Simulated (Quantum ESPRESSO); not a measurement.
## KNiF3 with and without spin polarisation

Does KNiF3 keep a moment from a parallel start?

Program: Quantum ESPRESSO 7.5. Level of theory: PBE with U = 6 eV on Ni d (ortho-atomic projectors); plane waves with GBRV 1.5 PBE potentials, no spin-orbit coupling. Results are calculated unless marked as measured.

The database entry behind the starting cell differs from later determinations by our own check (about 0.35 % short), so it need not match the best structure at ambient conditions.

### 1. The starting structure

Symmetry: Pm-3m, No. 221, cubic system. Conventional cell: a = 4.000 Å, b = 4.000 Å, c = 4.000 Å, α = 90.00°, β = 90.00°, γ = 90.00°. Nearest to K lie 12 F at 2.83 Å. Ni has 6 F at 2.00 Å nearest. Nearest to F lie 2 Ni at 2.00 Å and 4 K at 2.83 Å. Farther neighbours and most contacts between anions are not listed.

The cell comes from the Crystallography Open Database.

### 2. Run 1 (ferro +)

The signs are those of the starting moments on the seeded atoms, the atoms that are given a moment.

File pw.in:

```
&CONTROL
  calculation = 'scf'
  prefix = 'pwscf'
  outdir = './tmp'
  pseudo_dir = './pseudo'
  disk_io = 'nowf'
  tprnfor = .true.
  tstress = .true.
/
&SYSTEM
  ibrav = 0
  nat = 5
  ntyp = 3
  ecutwfc = 40
  ecutrho = 280
  nbnd = 34
  occupations = 'smearing'
  smearing = 'fd'
  degauss = 0.00367493
  nspin = 2
  starting_magnetization(1) = 0
  starting_magnetization(2) = 0.1111
  starting_magnetization(3) = 0
/
&ELECTRONS
  conv_thr = 1d-08
  electron_maxstep = 150
  mixing_beta = 0.3
/
ATOMIC_SPECIES
K      39.0983 k_pbe_v1.4.uspp.F.UPF
Ni     58.6934 ni_pbe_v1.4.uspp.F.UPF
F      18.9984 f_pbe_v1.4.uspp.F.UPF
CELL_PARAMETERS bohr
   7.5589044985    0.0000000000    0.0000000000
   0.0000000000    7.5589044985    0.0000000000
   0.0000000000    0.0000000000    7.5589044985
ATOMIC_POSITIONS crystal
K       0.0000000000    0.0000000000    0.0000000000
Ni      0.5000000000    0.5000000000    0.5000000000
F       0.5000000000    0.5000000000    0.0000000000
F       0.0000000000    0.5000000000    0.5000000000
F       0.5000000000    0.0000000000    0.5000000000
K_POINTS automatic
6 6 6 0 0 0
HUBBARD {ortho-atomic}
U Ni-3d 6.0000
```

The run is started by

```sh
$ OMP_NUM_THREADS=1 mpirun -n 2 pw.x -nk 2 -in pw.in > pw.out
```

What it wrote:

```text
Program PWSCF v.7.5 starts

     Message from routine setup:
     using ibrav=0 with symmetry is DISCOURAGED, use correct ibrav instead

     K-points division:     npool     =       2
     Subspace diagonalization in iterative solution of the eigenvalue problem:

     G-vector sticks info
     --------------------
     sticks:   dense  smooth     PW     G-vecs:    dense   smooth      PW
     Sum        1281     725    221                34265    14771    2517

     Using Slab Decomposition

     bravais-lattice index     =            0
     lattice parameter (alat)  =       7.5589  a.u.
     unit-cell volume          =     431.8934 (a.u.)^3
     number of atoms/cell      =            5
     number of atomic types    =            3
     number of electrons       =        48.00
     number of Kohn-Sham states=           34
     kinetic-energy cutoff     =      40.0000  Ry
     charge density cutoff     =     280.0000  Ry
     scf convergence threshold =      1.0E-08
     mixing beta               =       0.3000
     number of iterations used =            8  plain     mixing
     Exchange-correlation=  SLA  PW   PBX  PBC
                           (   1   4   3   4   0   0   0)
     Hubbard projectors: ortho-atomic
     Hubbard parameters of DFT+U (Dudarev formulation) in eV:
     U(Ni-3d) =  6.0000

     Internal variables: lda_plus_u =T, lda_plus_u_kind = 0

     Internal variables: orbital_resolved =F, hub_pot_fix =F, apply_U = F

     celldm(1)=   7.558904  celldm(2)=   0.000000  celldm(3)=   0.000000
     celldm(4)=   0.000000  celldm(5)=   0.000000  celldm(6)=   0.000000

     crystal axes: (cart. coord. in units of alat)
               a(1) = (   1.000000   0.000000   0.000000 )
               a(2) = (   0.000000   1.000000   0.000000 )
               a(3) = (   0.000000   0.000000   1.000000 )

     reciprocal axes: (cart. coord. in units 2 pi/alat)
               b(1) = (  1.000000  0.000000  0.000000 )
               b(2) = (  0.000000  1.000000  0.000000 )
               b(3) = (  0.000000  0.000000  1.000000 )

     PseudoPot. # 1 for K  read from file:
     k_pbe_v1.4.uspp.F.UPF
     Pseudo is Ultrasoft + core correction, Zval =  9.0
     Generated by new atomic code, or converted to UPF format
     Using radial grid of  841 points,  6 beta functions with:
                l(1) =   0
                l(2) =   0
                l(3) =   1
                l(4) =   1
                l(5) =   2
                l(6) =   2
     Q(r) pseudized with  6 coefficients,  rinner =    1.500   1.500   1.500
                                                       1.500   1.500

     PseudoPot. # 2 for Ni read from file:
     ni_pbe_v1.4.uspp.F.UPF
     Pseudo is Ultrasoft + core correction, Zval = 18.0
     Generated by new atomic code, or converted to UPF format
     Using radial grid of  865 points,  6 beta functions with:
                l(1) =   0
                l(2) =   0
                l(3) =   1
                l(4) =   1
                l(5) =   2
                l(6) =   2
     Q(r) pseudized with 10 coefficients,  rinner =    0.980   0.980   0.980
                                                       0.980   0.980

     PseudoPot. # 3 for F  read from file:
     f_pbe_v1.4.uspp.F.UPF
     Pseudo is Ultrasoft, Zval =  7.0
     Generated by new atomic code, or converted to UPF format
     Using radial grid of  799 points,  4 beta functions with:
                l(1) =   0
                l(2) =   0
                l(3) =   1
                l(4) =   1
     Q(r) pseudized with  8 coefficients,  rinner =    0.950   0.950   0.950

     atomic species   valence    mass     pseudopotential
     K                 9.00    39.09830     K ( 1.00)
     Ni               18.00    58.69340     Ni( 1.00)
     F                 7.00    18.99840     F ( 1.00)

     Starting magnetic structure
     atomic species   magnetization
     K               0.000
     Ni              0.111
     F               0.000

     48 Sym. Ops., with inversion, found

   Cartesian axes

     site n.     atom                  positions (alat units)
         1        K      tau(   1) = (   0.0000000   0.0000000   0.0000000  )
         2        Ni     tau(   2) = (   0.5000000   0.5000000   0.5000000  )
         3        F      tau(   3) = (   0.5000000   0.5000000   0.0000000  )
         4        F      tau(   4) = (   0.0000000   0.5000000   0.5000000  )
         5        F      tau(   5) = (   0.5000000   0.0000000   0.5000000  )

     number of k points=    20  Fermi-Dirac smearing, width (Ry)=  0.0037
                       cart. coord. in units 2pi/alat
        k(    1) = (   0.0000000   0.0000000   0.0000000), wk =   0.0046296
        k(    2) = (   0.0000000   0.0000000   0.1666667), wk =   0.0277778
        k(    3) = (   0.0000000   0.0000000   0.3333333), wk =   0.0277778
        k(    4) = (   0.0000000   0.0000000  -0.5000000), wk =   0.0138889
        k(    5) = (   0.0000000   0.1666667   0.1666667), wk =   0.0555556
        [... 15 further k-points ...]

     Dense  grid:    34265 G-vectors     FFT dimensions: (  45,  45,  45)

     Smooth grid:    14771 G-vectors     FFT dimensions: (  32,  32,  32)

     Check: negative core charge=   -0.000006
     Generating pointlists ...
     new r_m :   0.2917 (alat units)  2.2048 (a.u.) for type    1
     new r_m :   0.2063 (alat units)  1.5590 (a.u.) for type    2
     new r_m :   0.2063 (alat units)  1.5590 (a.u.) for type    3

     Initial potential from superposition of free atoms

     starting charge      45.4966, renormalised to      48.0000

     STARTING HUBBARD OCCUPATIONS:

     =================== HUBBARD OCCUPATIONS ===================
     ------------------------ ATOM    2 ------------------------
     Tr[ns(  2)] (up, down, total) =   5.00000  3.00000  8.00000
     Atomic magnetic moment for atom   2 =   2.00000
     [... lines left out ...]
     Number of occupied Hubbard levels =    8.0000

     Atomic wfc used for Hubbard projectors are orthogonalized

     Starting wfcs are   33 randomized atomic wfcs +    1 random wfcs

     Self-consistent Calculation

     iteration #  1     ecut=    40.00 Ry     beta= 0.30
     Davidson diagonalization with overlap
     ethr =  1.00E-02,  avg # of iterations =  6.5

     =================== HUBBARD OCCUPATIONS ===================
     ------------------------ ATOM    2 ------------------------
     Tr[ns(  2)] (up, down, total) =   4.57848  1.11459  5.69307
     Atomic magnetic moment for atom   2 =   3.46389
     [... lines left out ...]
     Number of occupied Hubbard levels =    5.6931

     total energy              =    -542.61336197 Ry
     estimated scf accuracy    <      11.26683858 Ry

     total magnetization       =     3.42 Bohr mag/cell
     absolute magnetization    =     3.75 Bohr mag/cell

     iteration #  2     ecut=    40.00 Ry     beta= 0.30
     Davidson diagonalization with overlap
     ethr =  1.00E-02,  avg # of iterations =  3.1

     total energy              =    -545.26209478 Ry
     estimated scf accuracy    <       6.65934151 Ry

     total magnetization       =     0.82 Bohr mag/cell
     absolute magnetization    =     0.83 Bohr mag/cell

     iteration #  3     ecut=    40.00 Ry     beta= 0.30
     Davidson diagonalization with overlap
     ethr =  1.00E-02,  avg # of iterations =  1.9

     total energy              =    -546.23025518 Ry
     estimated scf accuracy    <       0.35426639 Ry

     total magnetization       =     2.00 Bohr mag/cell
     absolute magnetization    =     2.03 Bohr mag/cell

     [... further iterations left out ...]

     iteration # 10     ecut=    40.00 Ry     beta= 0.30
     Davidson diagonalization with overlap
     ethr =  6.68E-09,  avg # of iterations =  2.3

     total energy              =    -546.37650641 Ry
     estimated scf accuracy    <       0.00000094 Ry

     total magnetization       =     2.00 Bohr mag/cell
     absolute magnetization    =     2.03 Bohr mag/cell

     iteration # 11     ecut=    40.00 Ry     beta= 0.30
     Davidson diagonalization with overlap
     ethr =  1.95E-09,  avg # of iterations =  3.0

     total energy              =    -546.37651300 Ry
     estimated scf accuracy    <       0.00000028 Ry

     total magnetization       =     2.00 Bohr mag/cell
     absolute magnetization    =     2.02 Bohr mag/cell

     iteration # 12     ecut=    40.00 Ry     beta= 0.30
     Davidson diagonalization with overlap
     ethr =  5.75E-10,  avg # of iterations =  2.1

     total energy              =    -546.37651618 Ry
     estimated scf accuracy    <       0.00000005 Ry

     total magnetization       =     2.00 Bohr mag/cell
     absolute magnetization    =     2.02 Bohr mag/cell

     iteration # 13     ecut=    40.00 Ry     beta= 0.30
     Davidson diagonalization with overlap
     ethr =  1.10E-10,  avg # of iterations =  2.4

     Magnetic moment per site  (integrated on atomic sphere of radius R)
     atom   1 (R=0.292)  charge=  7.6254  magn= -0.0005
     atom   2 (R=0.206)  charge= 15.3780  magn=  1.7760
     atom   3 (R=0.206)  charge=  6.5342  magn=  0.0498
     atom   4 (R=0.206)  charge=  6.5342  magn=  0.0498
     atom   5 (R=0.206)  charge=  6.5342  magn=  0.0498

     End of self-consistent calculation

     =================== HUBBARD OCCUPATIONS ===================
     ------------------------ ATOM    2 ------------------------
     Tr[ns(  2)] (up, down, total) =   4.98893  3.16356  8.15249
     Atomic magnetic moment for atom   2 =   1.82537
     [... lines left out ...]
     Number of occupied Hubbard levels =    8.1525

     [... lines left out ...]
     the Fermi energy is     7.1803 ev

!    total energy              =    -546.37651918 Ry
     estimated scf accuracy    <          5.3E-10 Ry
     smearing contrib. (-TS)   =       0.00000000 Ry
     internal energy E=F+TS    =    -546.37651918 Ry

     The total energy is F=E-TS. E is the sum of the following terms:
     one-electron contribution =    -387.47144897 Ry
     hartree contribution      =     216.96076588 Ry
     xc contribution           =     -72.95365864 Ry
     ewald contribution        =    -302.95325932 Ry
     Hubbard energy            =       0.04108187 Ry

     total magnetization       =     2.00 Bohr mag/cell
     absolute magnetization    =     2.02 Bohr mag/cell

     convergence has been achieved in  13 iterations

     Forces acting on atoms (cartesian axes, Ry/au):

     atom    1 type  1   force =     0.00000000    0.00000000    0.00000000
     atom    2 type  2   force =     0.00000000    0.00000000    0.00000000
     atom    3 type  3   force =     0.00000000    0.00000000    0.00000000
     atom    4 type  3   force =     0.00000000    0.00000000    0.00000000
     atom    5 type  3   force =     0.00000000    0.00000000    0.00000000

     Total force =     0.000000     Total SCF correction =     0.000000

     Computing stress (Cartesian axis) and pressure

          total   stress  (Ry/bohr**3)                   (kbar)     P=       42.75
   0.00029058   0.00000000   0.00000000           42.75        0.00        0.00
   0.00000000   0.00029058   0.00000000            0.00       42.75        0.00
   0.00000000   0.00000000   0.00029058            0.00        0.00       42.75

=------------------------------------------------------------------------------=
   JOB DONE.
=------------------------------------------------------------------------------=
```

Wall time 27 s (2 MPI ranks of Arm Neoverse V2, shared host); peak memory 0.31 GiB.

Spin moment in the atom's sphere by atom:

```
atom  spin moment in the atom's sphere (μB)
  K1                                   0.00
 Ni2                                   1.78
  F3                                   0.05
  F4                                   0.05
  F5                                   0.05
```

This step gave:

```yaml
smearing_term_ts: 0 eV
pressure: 4.274 GPa
magnetization: 2 μB
absolute_magnetization: 2.025 μB
final_state: ferromagnetic
```

Spin density in the ac plane at fractional y = 0.500, with atoms of Ni and F within 0.2 Å of it.

Ten even steps from '_' (0.0 e/Å³) to '@' (5.2 e/Å³), each cell a mean:
```
____________________________
____________________________
____________________________
____________________________
______________..____________
____________==**..__________
__________==%%@@**..________
__________::##%%==__________
____________::==____________
____________________________
____________________________
____________________________
____________________________
____________________________
```
Columns run along a (4.0 Å), rows up along c (4.0 Å). Atoms in or near the plane, at fractional coordinates: Ni at (0.50, 0.50), F at (0.50, 0.00), F at (0.00, 0.50).

Valence density in the ac plane at fractional y = 0.500, with atoms of Ni and F within 0.2 Å of it. It is the smooth field of the valence electrons, not physical close to the nuclei.

Ten steps, logarithmic in the rise over the least value, from '0' (0 e/Å³) to '9' (38 e/Å³), each cell a mean:
```
00002577531000
00001355420000
00000122210000
10000111100001
32101233210123
64212578621245
76312799831257
75312699731257
54211467521135
21101122210012
00000111100000
00001233210000
00001456420000
00002577631000
```
Columns run along a (4.0 Å), rows up along c (4.0 Å). Atoms in or near the plane, at fractional coordinates: Ni at (0.50, 0.50), F at (0.50, 0.00), F at (0.00, 0.50).

(Continued in part 2 of 2.)

[Logs and program files are shortened in this print: banners, set-up blocks, solver, clock and traceback lines can be left out without a mark of their own.]

[Logs are printed without paths, hosts, clocks, repeated set-up lines and the standing remarks that a program may print on its own settings, such as how far it seeks lower states.]

[Hosts, paths, dates, database ids (printed as entryN), source tags and the programs' standing remarks are cut or masked in the printed files.]

[Where a cell is said to come from a database of computed structures, the database is the Materials Project.]
